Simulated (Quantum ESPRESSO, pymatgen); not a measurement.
# TiO2 (Rutile): relaxed cells against the measured structure

The experiment: a structure determination of TiO2 (Rutile) (American Mineralogist 80 448 1995; from the Crystallography Open Database) gives coordinates of symmetry P4_2/mnm and, in the standard setting, a = 4.5922 Å, c = 2.9574 Å, at 300 K. Of 7 other database entries left by a screen for date, conditions and known doubts (one for each paper, copies merged, outliers from papers on other subjects dropped), 7 agree within 0.3 % on the edges; their volumes differ by -0.1 to +0.1 %. The database also has entries of this formula in I4_1/amd, Pbca and Pbcn, which weren't examined. The calculations give a static lattice, without the thermal and zero-point expansion that the measured cell holds, so a cell somewhat smaller than measured can be the better one. How near does each level of theory come, and at what cost?

Calculated with Quantum ESPRESSO 7.5; plane-wave DFT, scalar-relativistic, without spin-orbit coupling; levels PBE, PBEsol, vdW-DF-cx, rVV10, rev-vdW-DF2 and PBE-D3(BJ), program as each step says.

## (1) The structure

It takes space group P4_2/mnm (No. 136, tetragonal). The conventional cell has a = 4.592 Å, b = 4.592 Å, c = 2.957 Å, α = 90.00°, β = 90.00°, γ = 90.00°. Nearest to Ti lie 6 O at 1.95 to 1.98 Å. Nearest to O lie 3 Ti at 1.95 to 1.98 Å. Farther neighbours and most contacts between anions are not listed.

## (2) PBE, the base run (Quantum ESPRESSO, GBRV 1.5 ultrasoft)

PBE is the base level; it sets the cell against which the other runs are read. The cutoff is 544 eV.

pw.in

```
&control
  calculation = 'vc-relax'
  pseudo_dir = './'
  outdir = './tmp'
  disk_io = 'none'
  tstress = .true.
  tprnfor = .true.
  forc_conv_thr = 3.89e-04
  etot_conv_thr = 1.0e-4
  nstep = 60
/
&system
  ibrav = 0
  nat = 6
  ntyp = 2
  ecutwfc = 40
  ecutrho = 240
  occupations = 'smearing'
  smearing = 'fd'
  degauss = 0.00367
/
&electrons
  conv_thr = 3.0e-08
  mixing_beta = 0.4
  electron_maxstep = 120
/
&ions
/
&cell
  press_conv_thr = 0.15
/
ATOMIC_SPECIES
  Ti 47.867 ti_pbe_v1.4.uspp.F.UPF
  O 15.999 o_pbe_v1.2.uspp.F.UPF
CELL_PARAMETERS angstrom
  4.59220000 0.00000000 0.00000000
  0.00000000 4.59220000 0.00000000
  0.00000000 0.00000000 2.95740000
ATOMIC_POSITIONS crystal
  Ti 0.00000000 0.00000000 0.00000000
  Ti 0.50000000 0.50000000 0.50000000
  O 0.30496000 0.30496000 0.00000000
  O 0.19504000 0.80496000 0.50000000
  O 0.69504000 0.69504000 0.00000000
  O 0.80496000 0.19504000 0.50000000
K_POINTS automatic
  6 6 9 0 0 0
```

On the command line:

```console
OMP_NUM_THREADS=1 mpirun -n 8 pw.x -nk 8 -in pw.in > pw.x.log
```

Output:

```text
Program PWSCF v.7.5 starts

     This program is part of the open-source Quantum ESPRESSO suite
     for quantum simulation of materials; please cite
         "P. Giannozzi et al., J. Phys.:Condens. Matter 21 395502 (2009);
         "P. Giannozzi et al., J. Phys.:Condens. Matter 29 465901 (2017);
         "P. Giannozzi et al., J. Chem. Phys. 152 154105 (2020);
          URL
     in publications or presentations arising from this work. More details at

     Parallel version (MPI & OpenMP), running on       8 processor cores
     Number of MPI processes:                 8
     Threads/MPI process:                     1

     MPI processes distributed on     1 nodes
     64876 MiB available memory on the printing compute node when the environment starts

     Current dimensions of program PWSCF are:
     Max number of different atomic species (ntypx) = 10
     Max number of k-points (npk) =  40000
     Max angular momentum in pseudopotentials (lmaxx) =  4
     Message from routine setup:
     using ibrav=0 with symmetry is DISCOURAGED, use correct ibrav instead

     K-points division:     npool     =       8
     Subspace diagonalization in iterative solution of the eigenvalue problem:
     a serial algorithm will be used

     G-vector sticks info
     --------------------
     sticks:   dense  smooth     PW     G-vecs:    dense   smooth      PW
     Sum        1441     965    293                26419    14419    2465

     Using Slab Decomposition

     bravais-lattice index     =            0
     lattice parameter (alat)  =       8.6780  a.u.
     unit-cell volume          =     420.8703 (a.u.)^3
     number of atoms/cell      =            6
     number of atomic types    =            2
     number of electrons       =        48.00
     number of Kohn-Sham states=           29
     kinetic-energy cutoff     =      40.0000  Ry
     charge density cutoff     =     240.0000  Ry
     scf convergence threshold =      3.0E-08
     mixing beta               =       0.4000
     number of iterations used =            8  plain     mixing
     energy convergence thresh.=      1.0E-04
     force convergence thresh. =      3.9E-04
     press convergence thresh. =      1.5E-01
     Exchange-correlation= SLA  PW   PBE  PBE
                           (   1   4   3   4   0   0   0)
     nstep                     =           60

     celldm(1)=   8.678000  celldm(2)=   0.000000  celldm(3)=   0.000000
     celldm(4)=   0.000000  celldm(5)=   0.000000  celldm(6)=   0.000000

     crystal axes: (cart. coord. in units of alat)
               a(1) = (   1.000000   0.000000   0.000000 )
               a(2) = (   0.000000   1.000000   0.000000 )
               a(3) = (   0.000000   0.000000   0.644005 )

     reciprocal axes: (cart. coord. in units 2 pi/alat)
               b(1) = (  1.000000  0.000000  0.000000 )
               b(2) = (  0.000000  1.000000  0.000000 )
               b(3) = (  0.000000  0.000000  1.552783 )

     PseudoPot. # 1 for Ti read from file:
     ./ti_pbe_v1.4.uspp.F.UPF
     Pseudo is Ultrasoft + core correction, Zval = 12.0
     Generated by new atomic code, or converted to UPF format
     Using radial grid of  851 points,  6 beta functions with:
                l(1) =   0
                l(2) =   0
                l(3) =   1
                l(4) =   1
                l(5) =   2
                l(6) =   2
     Q(r) pseudized with  6 coefficients,  rinner =    1.000   1.000   1.000
                                                       1.000   1.000

     PseudoPot. # 2 for O  read from file:
     ./o_pbe_v1.2.uspp.F.UPF
     Pseudo is Ultrasoft + core correction, Zval =  6.0
     Generated by new atomic code, or converted to UPF format
     Using radial grid of  737 points,  5 beta functions with:
                l(1) =   0
                l(2) =   0
                l(3) =   1
                l(4) =   1
[...]
Q(r) pseudized with  8 coefficients,  rinner =    0.900   0.900   0.900
                                                       0.900   0.900

     atomic species   valence    mass     pseudopotential
     Ti               12.00    47.86700     Ti( 1.00)
     O                 6.00    15.99900     O ( 1.00)

     16 Sym. Ops., with inversion, found ( 8 have fractional translation)

   Cartesian axes

     site n.     atom                  positions (alat units)
         1        Ti     tau(   1) = (   0.0000000   0.0000000   0.0000000  )
         2        Ti     tau(   2) = (   0.5000000   0.5000000   0.3220025  )
         3        O      tau(   3) = (   0.3049600   0.3049600   0.0000000  )
         4        O      tau(   4) = (   0.1950400   0.8049600   0.3220025  )
         5        O      tau(   5) = (   0.6950400   0.6950400   0.0000000  )
         6        O      tau(   6) = (   0.8049600   0.1950400   0.3220025  )

     number of k points=    50  Fermi-Dirac smearing, width (Ry)=  0.0037
     [... k-point list left out ...]

     Dense  grid:    26419 G-vectors     FFT dimensions: (  48,  48,  30)

     Smooth grid:    14419 G-vectors     FFT dimensions: (  36,  36,  24)

     Estimated max dynamical RAM per process >      40.51 MB

     Estimated total dynamical RAM >     278.89 MB

     Check: negative core charge=   -0.000008

[...]
b(1) = (  0.988530  0.000000  0.000000 )
               b(2) = (  0.000000  0.988530  0.000000 )
               b(3) = (  0.000000  0.000000  1.548718 )

     PseudoPot. # 1 for Ti read from file:
     ./ti_pbe_v1.4.uspp.F.UPF
     Pseudo is Ultrasoft + core correction, Zval = 12.0
     Generated by new atomic code, or converted to UPF format
     Using radial grid of  851 points,  6 beta functions with:
[...]
Q(r) pseudized with  6 coefficients,  rinner =    1.000   1.000   1.000
                                                       1.000   1.000

     PseudoPot. # 2 for O  read from file:
     ./o_pbe_v1.2.uspp.F.UPF
     Pseudo is Ultrasoft + core correction, Zval =  6.0
     Generated by new atomic code, or converted to UPF format
     Using radial grid of  737 points,  5 beta functions with:
                l(1) =   0
                l(2) =   0
                l(3) =   1
                l(4) =   1
                l(5) =   2
     Q(r) pseudized with  8 coefficients,  rinner =    0.900   0.900   0.900
                                                       0.900   0.900

     atomic species   valence    mass     pseudopotential
     Ti               12.00    47.86700     Ti( 1.00)
     O                 6.00    15.99900     O ( 1.00)

     16 Sym. Ops., with inversion, found ( 8 have fractional translation)

   Cartesian axes

     site n.     atom                  positions (alat units)
         1        Ti     tau(   1) = (   0.0000000   0.0000000  -0.0000000  )
         2        Ti     tau(   2) = (   0.5058015   0.5058015   0.3228476  )
         3        O      tau(   3) = (   0.3086223   0.3086223  -0.0000000  )
         4        O      tau(   4) = (   0.1971792   0.8144238   0.3228476  )
         5        O      tau(   5) = (   0.7029808   0.7029808  -0.0000000  )
         6        O      tau(   6) = (   0.8144238   0.1971792   0.3228476  )

     number of k points=    50  Fermi-Dirac smearing, width (Ry)=  0.0037
     [... k-point list left out ...]

     Dense  grid:    27195 G-vectors     FFT dimensions: (  48,  48,  30)

     Smooth grid:    14747 G-vectors     FFT dimensions: (  36,  36,  24)

     Estimated max dynamical RAM per process >      41.78 MB

     Estimated total dynamical RAM >     287.79 MB

     Check: negative core charge=   -0.000008

     Initial potential from superposition of free atoms

     starting charge      45.9999, renormalised to      48.0000

[...]
Starting wfcs are   36 randomized atomic wfcs

[...]
per-process dynamical memory:    35.4 Mb

     Self-consistent Calculation

[...]
total energy              =    -368.45052751 Ry
[...]
iteration # 11     ecut=    40.00 Ry     beta= 0.40
     Davidson diagonalization with overlap
     ethr =  1.39E-09,  avg # of iterations =  3.5

[...]
total cpu time spent up to now is       49.0 secs

     total energy              =    -368.45052779 Ry
     estimated scf accuracy    <       0.00000039 Ry

     iteration # 12     ecut=    40.00 Ry     beta= 0.40
     Davidson diagonalization with overlap
     ethr =  8.11E-10,  avg # of iterations =  1.1

[...]
total cpu time spent up to now is       49.5 secs

     total energy              =    -368.45052779 Ry
     estimated scf accuracy    <       0.00000008 Ry

     iteration # 13     ecut=    40.00 Ry     beta= 0.40
     Davidson diagonalization with overlap
     ethr =  1.58E-10,  avg # of iterations =  3.2

     negative rho (up, down):  2.807E-03 0.000E+00

     total cpu time spent up to now is       50.2 secs

     total energy              =    -368.45052782 Ry
     estimated scf accuracy    <       0.00000002 Ry

     iteration # 14     ecut=    40.00 Ry     beta= 0.40
     Davidson diagonalization with overlap
     ethr =  3.42E-11,  avg # of iterations =  1.0

     negative rho (up, down):  2.807E-03 0.000E+00

     total cpu time spent up to now is       50.7 secs

     total energy              =    -368.45052782 Ry
     estimated scf accuracy    <          5.5E-09 Ry

     iteration # 15     ecut=    40.00 Ry     beta= 0.40
     Davidson diagonalization with overlap
     ethr =  1.15E-11,  avg # of iterations =  2.6

     negative rho (up, down):  2.807E-03 0.000E+00

     total cpu time spent up to now is       51.3 secs

     End of self-consistent calculation
     [... eigenvalues left out ...]
     the Fermi energy is     9.6394 ev

!    total energy              =    -368.45052782 Ry
     estimated scf accuracy    <          4.4E-12 Ry
     smearing contrib. (-TS)   =      -0.00000000 Ry
     internal energy E=F+TS    =    -368.45052782 Ry

     The total energy is F=E-TS. E is the sum of the following terms:
     one-electron contribution =    -128.67923113 Ry
     hartree contribution      =      87.30535501 Ry
     xc contribution           =     -65.21739674 Ry
     ewald contribution        =    -261.85925496 Ry

     convergence has been achieved in  15 iterations

     negative rho (up, down):  2.807E-03 0.000E+00

     Forces acting on atoms (cartesian axes, Ry/au):

[...]
atom    2 type  1   force =     0.00000000    0.00000000    0.00000000
     atom    3 type  2   force =     0.00005168    0.00005168    0.00000000
     atom    4 type  2   force =    -0.00005168    0.00005168   -0.00000000
     atom    5 type  2   force =    -0.00005168   -0.00005168    0.00000000
     atom    6 type  2   force =     0.00005168   -0.00005168    0.00000000

     Total force =     0.000146     Total SCF correction =     0.000001

     Computing stress (Cartesian axis) and pressure

     negative rho (up, down):  2.807E-03 0.000E+00
          total   stress  (Ry/bohr**3)                   (kbar)     P=        0.46
   0.00000350   0.00000000   0.00000000            0.51        0.00        0.00
   0.00000000   0.00000350   0.00000000            0.00        0.51        0.00
   0.00000000   0.00000000   0.00000244            0.00        0.00        0.36

     Message from routine punch:
     Nothing written, as per user request (disk_io='none')

     [... timings left out ...]
=------------------------------------------------------------------------------=
   JOB DONE.
=------------------------------------------------------------------------------=
```

The job ended after 52 s (8 MPI ranks of Arm Neoverse V1, shared host; peak memory 0.6 GiB).

Relaxation path:

| step | energy less that of the first step (eV) | largest force (eV/Å) | volume (Å³) |
| --- | --- | --- | --- |
| 1 | 0.0000 | 0.1097 | 62.37 |
| 2 | -0.0256 | 0.0754 | 64.23 |
| 3 | -0.0285 | 0.0307 | 63.92 |
| 4 | -0.0291 | 0.0117 | 63.90 |
| 5 | -0.0293 | 0.0049 | 63.96 |
| 6 | -0.0293 | 0.0034 | 63.99 |
| 7 | -0.0293 | 0.0019 | 63.99 |
| 8 | -0.0305 | 0.0019 | 63.99 |

| conventional cell, symmetrised | before | after | change |
| --- | --- | --- | --- |
| a (Å) | 4.592 | 4.645 | +1.2 % |
| b (Å) | 4.592 | 4.645 | +1.2 % |
| c (Å) | 2.957 | 2.965 | +0.3 % |
| volume (Å³/atom) | 10.39 | 10.66 | +2.6 % |

The relaxed structure:

```
Ti O
1.0
     4.64548    0.00000    0.00000
     0.00000    4.64548    0.00000
     0.00000    0.00000    2.96516
Ti O
2 4
Direct
  0.00000 0.00000 0.00000
  0.50000 0.50000 0.50000
  0.30508 0.30508 0.00000
  0.19492 0.80508 0.50000
  0.69492 0.69492 0.00000
  0.80508 0.19492 0.50000
```

Quantum ESPRESSO ends a cell relaxation with one calculation on a basis chosen anew, whose energy isn't comparable with those of the walk. The program keeps the symmetry of the start, so no distortion to lower symmetry was tested.

Conventional cell: a = 4.6455 Å (+1.16 %), c = 2.9652 Å (+0.26 %); volume 10.665 Å³ an atom.

PBE: volume error +2.6 %.

## (3) PBEsol

PBEsol was built with lattice constants of solids in mind.

pw.in: that of step 2 with these lines changed.

```diff
@@ -32,4 +32,4 @@
 ATOMIC_SPECIES
-  Ti 47.867 ti_pbe_v1.4.uspp.F.UPF
-  O 15.999 o_pbe_v1.2.uspp.F.UPF
+  Ti 47.867 ti_pbesol_v1.4.uspp.F.UPF
+  O 15.999 o_pbesol_v1.2.uspp.F.UPF
 CELL_PARAMETERS angstrom
```

Output:

```text
[banner, memory and clock lines left out]
Program PWSCF v.7.5 starts

          URL

     Message from routine setup:
     using ibrav=0 with symmetry is DISCOURAGED, use correct ibrav instead

     G-vector sticks info

     bravais-lattice index     =            0
     lattice parameter (alat)  =       8.6780  a.u.
     unit-cell volume          =     420.8703 (a.u.)^3
     number of atoms/cell      =            6
[...]
Computing stress (Cartesian axis) and pressure

     negative rho (up, down):  2.524E-03 0.000E+00
          total   stress  (Ry/bohr**3)                   (kbar)     P=       -0.12
[...]
0.00000000  -0.00000093   0.00000000            0.00       -0.14        0.00
   0.00000000   0.00000000  -0.00000064            0.00        0.00       -0.09

     Message from routine punch:
     Nothing written, as per user request (disk_io='none')

     [... timings left out ...]
[key lines of the parts left out:]
!    total energy              =    -367.98704830 Ry
the Fermi energy is     9.9980 ev
convergence has been achieved in  13 iterations
```

It took 39 s on 8 MPI ranks; peak memory 0.6 GiB; 5.2 min of CPU time.

Conventional cell: a = 4.5941 Å (+0.04 %), c = 2.9404 Å (-0.57 %); volume 10.343 Å³ an atom.

PBEsol: volume error -0.5 %, against +2.6 % for PBE; the edges move by 1.11 % at most.

## (4) vdW-DF-cx

vdW-DF-cx is a nonlocal functional that holds dispersion in the density itself; it runs on the PBE potentials.

pw.in: that of step 3 with these lines changed.

```diff
@@ -20,2 +20,3 @@
   degauss = 0.00367
+  input_dft = 'vdw-df-cx'
 /
@@ -32,4 +33,4 @@
 ATOMIC_SPECIES
-  Ti 47.867 ti_pbesol_v1.4.uspp.F.UPF
-  O 15.999 o_pbesol_v1.2.uspp.F.UPF
+  Ti 47.867 ti_pbe_v1.4.uspp.F.UPF
+  O 15.999 o_pbe_v1.2.uspp.F.UPF
 CELL_PARAMETERS angstrom
```

Output:

```text
[banner, memory and clock lines left out]
Program PWSCF v.7.5 starts

          URL

     IMPORTANT: XC functional enforced from input :
     Exchange-correlation= VDW-DF-CX
                           (   1   4  27   0   1   0   0)
     Any further DFT definition will be discarded
     Please, verify this is what you really want

     Message from routine setup:
     using ibrav=0 with symmetry is DISCOURAGED, use correct ibrav instead

[...]
Message from routine punch:
     Nothing written, as per user request (disk_io='none')

     [... timings left out ...]
Note: The following floating-point exceptions are signalling: IEEE_UNDERFLOW_FLAG
Note: The following floating-point exceptions are signalling: IEEE_UNDERFLOW_FLAG
Note: The following floating-point exceptions are signalling: IEEE_UNDERFLOW_FLAG
[...]
Note: The following floating-point exceptions are signalling: IEEE_UNDERFLOW_FLAG
Note: The following floating-point exceptions are signalling: IEEE_UNDERFLOW_FLAG
[key lines of the parts left out:]
!    total energy              =    -368.29736623 Ry
the Fermi energy is     9.9417 ev
convergence has been achieved in  14 iterations
```

Run time: 60 s. Hardware: 8 MPI ranks; peak memory 0.93 GiB.

Conventional cell: a = 4.6015 Å (+0.20 %), c = 2.9506 Å (-0.23 %); volume 10.413 Å³ an atom.

vdW-DF-cx: volume error +0.2 %, against +2.6 % for PBE; the edges move by 0.95 % at most.

## (5) rVV10

rVV10 joins a stiff exchange to a nonlocal correlation term; it runs on the PBE potentials.

pw.in: that of step 4 with these lines changed.

```diff
@@ -20,3 +20,3 @@
   degauss = 0.00367
-  input_dft = 'vdw-df-cx'
+  input_dft = 'rvv10'
 /
```

Output:

```text
[banner, memory and clock lines left out]
Program PWSCF v.7.5 starts

          URL

     IMPORTANT: XC functional enforced from input :
     Exchange-correlation= RVV10
                           (   1   4  13   4  26   0   0)
     Any further DFT definition will be discarded
     Please, verify this is what you really want

     Message from routine setup:
     using ibrav=0 with symmetry is DISCOURAGED, use correct ibrav instead

     G-vector sticks info
[...]
Computing stress (Cartesian axis) and pressure

     negative rho (up, down):  2.838E-03 0.000E+00
          total   stress  (Ry/bohr**3)                   (kbar)     P=        0.74
[...]
0.00000000   0.00000528   0.00000000            0.00        0.78        0.00
   0.00000000   0.00000000   0.00000452            0.00        0.00        0.66

     Message from routine punch:
     Nothing written, as per user request (disk_io='none')

     [... timings left out ...]
[key lines of the parts left out:]
!    total energy              =    -368.93945256 Ry
the Fermi energy is     9.5206 ev
convergence has been achieved in  14 iterations
```

The job ended after 65 s (8 MPI ranks; peak memory 0.92 GiB; 8.6 min of CPU time).

Conventional cell: a = 4.6482 Å (+1.22 %), c = 2.9830 Å (+0.86 %); volume 10.741 Å³ an atom.

rVV10: volume error +3.3 %, against +2.6 % for PBE; the edges move by 0.60 % at most.

(Continued in part 2 of 2.)

[Logs are printed without paths, hosts, clocks, repeated set-up lines and the standing remarks that a program may print on its own settings, such as how far it seeks lower states.]

[Hosts, paths, dates, database ids (printed as entryN), source tags and the programs' standing remarks are cut or masked in the printed files.]

[Quantum ESPRESSO's closing line is left out.]
